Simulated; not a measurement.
## Phonon-limited resistivity of InTe (Fm-3m)

The structure is cubic, space group Fm-3m (No. 225). The conventional cell has a = 6.166 Å, b = 6.166 Å, c = 6.166 Å, α = 90.00°, β = 90.00°, γ = 90.00°. Nearest to In lie 6 Te at 3.08 Å. Nearest to Te lie 6 In at 3.08 Å. Farther neighbours and most contacts between anions are not listed.

| Property | Result |
| --- | --- |
| method | DFT PBEsol, scalar-relativistic, plane waves, PAW |
| program | unnamed code |
| settings of one run | cutoff 420 eV, 12×12×12 k-mesh, Methfessel-Paxton occupations, smearing width 0.2 eV, 16×16×16 scattering mesh, 4×4×4 q-mesh |
| cost | 9 runs, 20 min in all on 4 threads of Arm Neoverse V1, shared host (the runs of this entry) |
| notes | In doubt: the program doubts the meshes or the phonons of the coupling sums (in some of the runs), which bears on λ, Tc and transport values. The crystal may be a metal at this level alone. This may be a metal at this level alone: the functional, the spin order or a missing U can close a gap that the real material has. By the run’s own test, which takes the component that moves most, the resistivity at 300 K moves by 6 % between its two finest scattering meshes, so it is not converged. In the run quoted no mode is imaginary at the wavevectors of the 4×4×4 mesh; another run of the session found or stopped at an imaginary mode. Only scattering by harmonic phonons counts; impurities, grain boundaries and thermal expansion are left out. |
| run | PBEsol, q 4×4×4, k 12×12×12, scattering 16×16×16 |
| coupling constant λ | 0.647 |
| log mean phonon energy ħω_log | 8.42 meV |
| states at the Fermi level | 0.439 states/eV/spin/cell |
| Drude plasma energy | 6.72 eV |
| Hall coefficient at 300 K | -33 × 10⁻¹¹ m³/C |
| change between its two finest scattering meshes | λ 6 %, resistivity at 300 K 6 % |
| time of that run | 15 min |

On the last rung that gave a resistivity at the base settings (q 4×4×4, k 12×12×12, scattering 16×16×16), InTe (Fm-3m) has λ = 0.65 and a phonon-limited resistivity of 19.5 μΩ cm at 300 K.

[Hosts, paths, dates, database ids (printed as entryN), source tags and the programs' standing remarks are cut or masked in the printed files.]
